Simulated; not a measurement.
# Angle-resolved view of the (100) face of fcc Rh (6-atom slab), part 3 of 3

Wanted: the bands by layer, the work function or ionisation potential, and valence spectra of the (100) face of fcc Rh (6-atom slab).

DFT, LDA, plane-wave PAW, default files, scalar-relativistic (the session's first sound run).

So far, work function, upper face (eV): step 3 (relaxation) 5.47; step 4 (layer-resolved bands, DOS and potential) 5.47.

**5. With r²SCAN**

This step: DFT, r2SCAN, plane-wave PAW, default files, scalar-relativistic.

The run is repeated with r²SCAN on the same cell, to see how much the levels hang on the functional.

Input file input.yaml:

```yaml
crystal:
  lattice:
    - [2.6839652093, 0.0, 0.0]
    - [-2.6839652093, 2.6839652093, 0.0]
    - [0.0, 0.0, 22.48925]
  atoms:
    - { symbol: Rh, position: [1.0, 1.0, 0.703393573] }
    - { symbol: Rh, position: [1.0, 0.5, 0.6247325629] }
    - { symbol: Rh, position: [1.0, 1.0, 0.542194604] }
    - { symbol: Rh, position: [1.0, 0.5, 0.457805396] }
    - { symbol: Rh, position: [1.0, 1.0, 0.3752674371] }
    - { symbol: Rh, position: [1.0, 0.5, 0.296606427] }
kpoints:
  mp_grid: { grid: [20, 20, 1] }
scf:
  occupations: { method: fermi_dirac, width: 0.05 }
  n_extra_bands: 8
hamiltonian:
  xc: r2scan
  pseudopotentials: { kind: paw }
output:
  forces: true
  write_potential: true
  volumetric_format: []
  eigenstates:
    kpoints:
      - [0.5, 0.0, 0.0]
      - [0.45833333, 0.0, 0.0]
      - [0.41666667, 0.0, 0.0]
      - [0.375, 0.0, 0.0]
      - [0.33333333, 0.0, 0.0]
      - [0.29166667, 0.0, 0.0]
      # [... 29 more points ...]
      - [0.05555556, 0.05555556, 0.0]
      - [0.02777778, 0.02777778, 0.0]
    e_range: [-8.0, 4.0]
    unfold:
      supercell_matrix: [[1, 0, 0], [0, 1, 0], [0, 0, 1]]
      layers:
        axis: 3
        edges: [0.118743, 0.416536, 0.416636, 0.583363, 0.583463, 0.881256]
```

Command:

```
$ dft run input.yaml --threads 4 --pin off --max-ram 12288MiB --backend cpu --events-out ev --progress --plain --runs-dir out
```

Elapsed: 29 s, on 4 threads of Arm Neoverse V1, shared host; peak memory 1.2 GiB.

This step gave:

* free energy: -38489.2512 eV
* energy at zero smearing: -38489.2215 eV
* smearing term TS: 0.05945 eV
* Fermi energy: 8.841 eV
* work function, upper face: 5.093 eV
* work function, lower face: 5.093 eV

A(k,E), total over k along the path and E. Zero: Fermi level.

Values in eV⁻¹, 12 rows by 16 columns, each cell a mean:
```
6.6 2.8 2.5 3.9 5.0 4.1 4.0 2.7 3.1 3.6 3.9 3.0 4.2 5.0 4.1 4.0
5.8 4.6 2.5 4.8 5.0 3.4 4.5 4.3 3.8 4.0 3.3 3.6 4.5 5.0 3.4 4.5
3.7 6.8 4.8 5.8 5.7 4.8 3.2 3.4 3.8 5.6 3.1 4.6 5.8 5.7 4.8 3.2
2.3 4.7 6.2 5.7 5.6 4.4 2.6 2.8 4.8 5.1 4.1 4.0 5.6 5.6 4.4 2.6
0.4 1.7 5.1 3.1 3.0 4.9 4.1 3.6 4.0 2.4 5.0 5.8 3.2 3.0 4.9 4.1
2.4 2.2 4.2 6.4 5.7 8.4 8.1 6.8 4.1 2.5 4.0 5.5 6.5 5.7 8.4 8.1
0.5 3.3 3.5 2.0 2.3 3.0 5.9 6.8 3.6 2.0 2.9 4.8 2.3 2.3 3.0 5.9
3.2 4.7 7.2 2.0 1.6 1.9 2.3 3.3 4.6 4.3 4.4 3.5 1.8 1.6 1.9 2.3
3.5 5.7 4.4 3.4 2.9 3.6 1.6 1.3 5.8 5.9 5.7 4.8 3.5 2.9 3.6 1.6
5.9 3.5 1.9 4.1 4.0 3.6 3.4 3.5 2.4 4.1 2.9 2.7 4.0 4.0 3.6 3.4
2.7 0.3 0.6 2.2 2.7 1.5 1.5 1.1 0.2 0.3 0.2 0.6 2.2 2.7 1.5 1.5
0.2 0.1 0.1 1.1 1.2 0.5 0.1 0.1 0.1 0.1 0.1 0.1 1.1 1.2 0.5 0.1
```
Columns: k along the path (Å⁻¹) from 0 to 6.61 (not evenly spaced); rows upwards: E (eV) from -7.7 to 1.08.

Peaks of A(k,E) at the labelled points: for each region the eleven nearest the zero at most, each over 6 % of that point's highest, and the highest may be left out; weight and spread sum the levels within three half widths or 0.3 eV, so near peaks share levels. Peaks of the spectral function, the first 40 of 145 rows:

| point | weight on | E (eV) | A (1/eV) | weight near the peak | rms spread of levels (eV) |
| --- | --- | --- | --- | --- | --- |
| (½,0) | total | -5.56 | 7.214 | 2 | 0 |
| (½,0) | total | -5.02 | 6.885 | 2 | 0 |
| (½,0) | total | -4.34 | 6.641 | 2 | 0 |
| (½,0) | total | -2.84 | 6.483 | 2 | 0 |
| (½,0) | total | -1.04 | 8.522 | 4 | 0.079 |
| (½,0) | total | -0.92 | 8.57 | 4 | 0.079 |
| (½,0) | total | -0.12 | 7.083 | 2 | 0 |
| (½,0) | total | 0.46 | 10.71 | 4 | 0.055 |
| (½,0) | total | 0.84 | 8.685 | 4 | 0.101 |
| (½,0) | total | 1.04 | 8.415 | 4 | 0.101 |
| (½,0) | top | -6.16 | 2.183 | 1.14 | 0.093 |
| (½,0) | top | -5.98 | 2.7 | 1.14 | 0.093 |
| (½,0) | top | -5.56 | 2.925 | 0.833 | 0 |
| (½,0) | top | -5.02 | 2.658 | 0.778 | 0 |
| (½,0) | top | -4.34 | 2.1 | 0.628 | 0 |
| (½,0) | top | -2.84 | 2.024 | 0.623 | 0 |
| (½,0) | top | -1.06 | 3.128 | 1.307 | 0.076 |
| (½,0) | top | -0.12 | 3.158 | 0.922 | 0 |
| (½,0) | top | 0.46 | 3.342 | 1.22 | 0.055 |
| (½,0) | top | 0.84 | 3.552 | 1 | 0.01 |
| (½,0) | middle | -6.56 | 3.2 | 0.913 | 0 |
| (½,0) | middle | -6.16 | 4.08 | 1.719 | 0.092 |
| (½,0) | middle | -6 | 3.054 | 1.719 | 0.092 |
| (½,0) | middle | -5.56 | 1.36 | 0.333 | 0 |
| (½,0) | middle | -5.02 | 1.569 | 0.444 | 0 |
| (½,0) | middle | -4.34 | 2.44 | 0.743 | 0 |
| (½,0) | middle | -2.84 | 2.432 | 0.753 | 0 |
| (½,0) | middle | -0.9 | 3.615 | 1.384 | 0.07 |
| (½,0) | middle | -0.12 | 0.765 | 0.155 | 0 |
| (½,0) | middle | 0.44 | 4.048 | 1.56 | 0.055 |
| (½,0) | middle | 1.04 | 6.5 | 2 | 0.01 |
| Γ | total | -3.2 | 10.31 | 3 | 0.003 |
| Γ | total | -2.76 | 7.082 | 2 | 0 |
| Γ | total | -1.8 | 9.585 | 3 | 0.029 |
| Γ | total | -1.44 | 5.484 | 3 | 0.115 |
| Γ | total | -1.18 | 9.022 | 5 | 0.155 |
| Γ | total | -1.04 | 8.911 | 4 | 0.089 |
| Γ | total | -0.68 | 7.971 | 3 | 0.105 |
| Γ | total | -0.46 | 5.079 | 3 | 0.105 |
| Γ | total | 0.38 | 9.744 | 5 | 0.129 |

From the Fermi level. Planar mean, electrostatic potential against z:

z (Å), planar mean, electrostatic potential (eV) and a bar from the least value:
```
      0.0        5.1 ##############################
      0.5        5.1 ##############################
      1.0        5.1 ##############################
      1.5        5.1 ##############################
      2.0        5.1 ##############################
      2.5        5.1 ##############################
      3.0        5.1 ##############################
      3.5        5.1 ##############################
      4.0        5.0 ##############################
      4.5        4.9 ##############################
      5.0        4.4 #############################
      5.5        2.6 ###########################
      6.0       -6.2 ##################
      6.5      -20.5 ##
      7.0      -17.6 #####
      7.5       -5.3 ###################
      8.0      -15.0 ########
      8.5      -22.1 
      9.0      -11.1 ############
      9.5       -5.1 ###################
     10.0      -18.6 ####
     10.5      -20.4 ##
     11.0       -6.7 #################
     11.5       -7.0 #################
     12.0      -20.5 ##
     12.5      -18.3 ####
     13.0       -4.9 ###################
     13.5      -11.4 ############
     14.0      -22.2 
     14.5      -14.7 ########
     15.0       -5.4 ##################
     15.5      -17.8 #####
     16.0      -20.4 ##
     16.5       -5.9 ##################
     17.0        2.7 ###########################
     17.5        4.4 #############################
     18.0        4.9 ##############################
     18.5        5.0 ##############################
     19.0        5.1 ##############################
     19.5        5.1 ##############################
     20.0        5.1 ##############################
     20.5        5.1 ##############################
     21.0        5.1 ##############################
     21.5        5.1 ##############################
     22.0        5.1 ##############################
```

Levels are drawn here with a half width of 0.1 eV, so heights of A(k,E) don't compare between steps with other widths.

The two runs compared:

| quantity | this run | base run | difference |
| --- | --- | --- | --- |
| work function, upper face (eV) | 5.0929 | 5.4722 | -0.379 |
| work function, lower face (eV) | 5.0929 | 5.4722 | -0.379 |

One result that differs is the work function, upper face, 5.09 eV against 5.47 eV.

**6. Other settings**

This step: DFT, LDA, plane-wave PAW, default files, scalar-relativistic; changed: accuracy = "low", hamiltonian.hubbard = {"sites": [{"species": "Rh", "l": "d", "u_eff": 3.0}], "double_counting": "amf"}.

Other settings are tried.

input.yaml, the sections that differ from step 5:

```yaml
hamiltonian:
  xc: lda
  pseudopotentials: { kind: paw }
  hubbard: { sites: [{ species: Rh, l: d, u_eff: 3.0 }], double_counting: amf }
output:
  forces: true
  write_potential: true
  volumetric_format: []
  dos:
    projected: true
    de: 0.05
    e_range: [-30, 12]
    method: { smearing: { sigma: 0.15, scheme: gaussian } }
accuracy: low
# crystal, kpoints, scf: as in step 5
```

Wall time 19 s (4 threads); peak memory 0.98 GiB.

Residual by cycle:

cycle, log10 residual and a bar from the least value:
```
        1        1.1 ##############################
        2        0.5 ############################
        4       -0.9 #######################
        5       -0.8 #######################
        6       -2.1 ###################
        7       -3.3 ###############
        9       -4.1 ############
       10       -5.0 #########
       11       -5.4 #######
       12       -5.7 ######
       14       -6.9 ##
       15       -7.5
```

The run finished with changed settings (accuracy = "low" and hamiltonian.hubbard); it serves as a test.

The two runs compared:

| quantity | this run | sound run | difference |
| --- | --- | --- | --- |
| smearing term TS (eV) | 0.058634 | 0.062998 | -0.00436 |
| Fermi energy (eV) | 8.5514 | 8.5834 | -0.0320 |
| gap by band count (eV) | -1.7908 | -1.7038 | -0.0870 |
| share of occupied states in no projected shell (of the occupied states in the window) | 0.0112 | 0.0114 | -2.0e-4 |
| DOS at the Fermi level (states/eV/cell) | 7.1684 | 7.7361 | -0.568 |
| work function, upper face (eV) | 5.5093 | 5.4722 | 0.0371 |
| work function, lower face (eV) | 5.5093 | 5.4722 | 0.0371 |

One result that differs is the gap by band count, -1.79 eV against -1.70 eV.

**7. Summary of results**

```yaml
work_function: 5.47 eV
states_held_at_the_top: 0.55 eV at Γ (48 % on each face); -1.18 eV at Γ (49 % on each face)
rh_4d_centre_of_the_filled_part_above_minus_10_ev_from_the_plotted_curve_layer_1: -2.42 eV
rh_4d_centre_of_the_filled_part_above_minus_10_ev_from_the_plotted_curve_layer_3: -3.12 eV
rh_4d_centre_of_the_filled_part_above_minus_10_ev_from_the_plotted_curve_middle: -3.12 eV
```

What this shows: The Fermi level of the (100) face of fcc Rh (6-atom slab) lies 5.47 eV below the vacuum. 2 levels of weight over 0.3 between −3.0 and 0.8 eV at the labelled points keep to the outer layers (over 36 % in the top region, under 6 % in the middle), as surface states do (in so thin a slab a quantum-well level with a node in the middle can look the same); of these the nearest to the zero is at 0.55 eV (Γ), an empty state that only inverse or two-photon photoemission would see. At 21.2 eV the valence spectrum has its highest listed peaks within 9.35 eV at 0.8 eV (Rh 4d), 1.7 eV (Rh 4d), 2.0 eV (Rh 4d), 2.9 eV (Rh 4d) and 4.2 eV (Rh 4d). At 1486.7 eV the valence spectrum has its highest listed peaks within 9.35 eV at 0.8 eV (Rh 4d), 1.7 eV (Rh 4d), 2.9 eV (Rh 4d), 4.2 eV (Rh 4d) and 5.2 eV (Rh 4d). The shell named is the one with most of the intensity, cross sections included, not always the one with most states there. In the main run, from 1486.7 eV towards hard X-rays the Rh 5s share grows by 12 points, as its cross section falls more slowly with photon energy than those of the shells it gains on. With r²SCAN, the work function moves from 5.47 to 5.09 eV. Small or evenly spaced maxima in the DOS and spectra can be ripples of the k-mesh or the slab's few quantum-well levels. The slab's own atoms span 9.1 Å, so bulk bands appear as a few quantum-well levels, and states of the two faces can mix.

[Logs are printed without paths, hosts, clocks, repeated set-up lines and the standing remarks that a program may print on its own settings, such as how far it seeks lower states.]

[Hosts, paths, dates, database ids (printed as entryN), source tags and the programs' standing remarks are cut or masked in the printed files.]

[Maps of the electrostatic potential energy from the program leave out the sawtooth potential of an applied field or a dipole correction, so their vacuum need not be flat; work functions include it.]
